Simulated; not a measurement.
In doubt: masses and optical values from hybrid runs of this build are listed as unsure (in some of the runs), which bears on the screening that GW takes from such a start.

NaNbO3 (Lueshite), computed twice by G0W0.

The database entry behind the starting cell is an old determination (1925), so it need not match the best structure at ambient conditions.

```yaml
crystal:
  lattice:
    - [3.90600, 0.00000, 0.00000]
    - [0.00000, 3.90600, 0.00000]
    - [0.00000, 0.00000, 3.90600]
  atoms:
    - { symbol: Na, position: [0.00000, 0.00000, 0.00000] }
    - { symbol: Nb, position: [0.50000, 0.50000, 0.50000] }
    - { symbol: O, position: [0.50000, 0.50000, 0.00000] }
    - { symbol: O, position: [0.00000, 0.50000, 0.50000] }
    - { symbol: O, position: [0.50000, 0.00000, 0.50000] }
```

The cell and positions come from the Crystallography Open Database and are kept as given unless a step says otherwise. PAW set soft_1, made with PBE.

The first (start LDA, 4×4×4 mesh, 472 empty bands, screening to 230 eV, plasmon pole; 1 × NVIDIA H100 80GB HBM3 (shared by 6 runs) with 3 threads of AMD EPYC 7R13 (Zen 3), shared host) gave, on its mesh: starting gap 1.66 eV, G0W0 gap 2.99 eV, RPA ε∞ (mean) 6.77, 30 s.

The second gave: starting gap 3.80 eV, G0W0 gap 3.67 eV, RPA ε∞ (mean) 4.13, 41 s.

Q: What was changed in the input? Choose among start, files, mesh, bands and cutoff, frequency model or another key.

Changed: start from LDA to PBE0 and frequency model from plasmon pole to contour deformation. A jump of this size in the start, with ε∞ moving the other way, marks another functional. Other changes could give like numbers; this is the one that was made.

Limits: not at the basis limit; no spin-orbit coupling; coarse k mesh.

[Paths, hosts, dates, memory and timing lines, banners, echoed tables and standing remarks are left out of the program output.]

[Logs are printed without paths, hosts, clocks, repeated set-up lines and the standing remarks that a program may print on its own settings, such as how far it seeks lower states.]

[Runs of the session that timed out or met a known fault of the program may be left out.]

[Cells called generated may have been cut or substituted from an entry of the Crystallography Open Database or the Materials Project.]

[Hosts, paths, dates, database ids (printed as entryN), source tags and the programs' standing remarks are cut or masked in the printed files.]
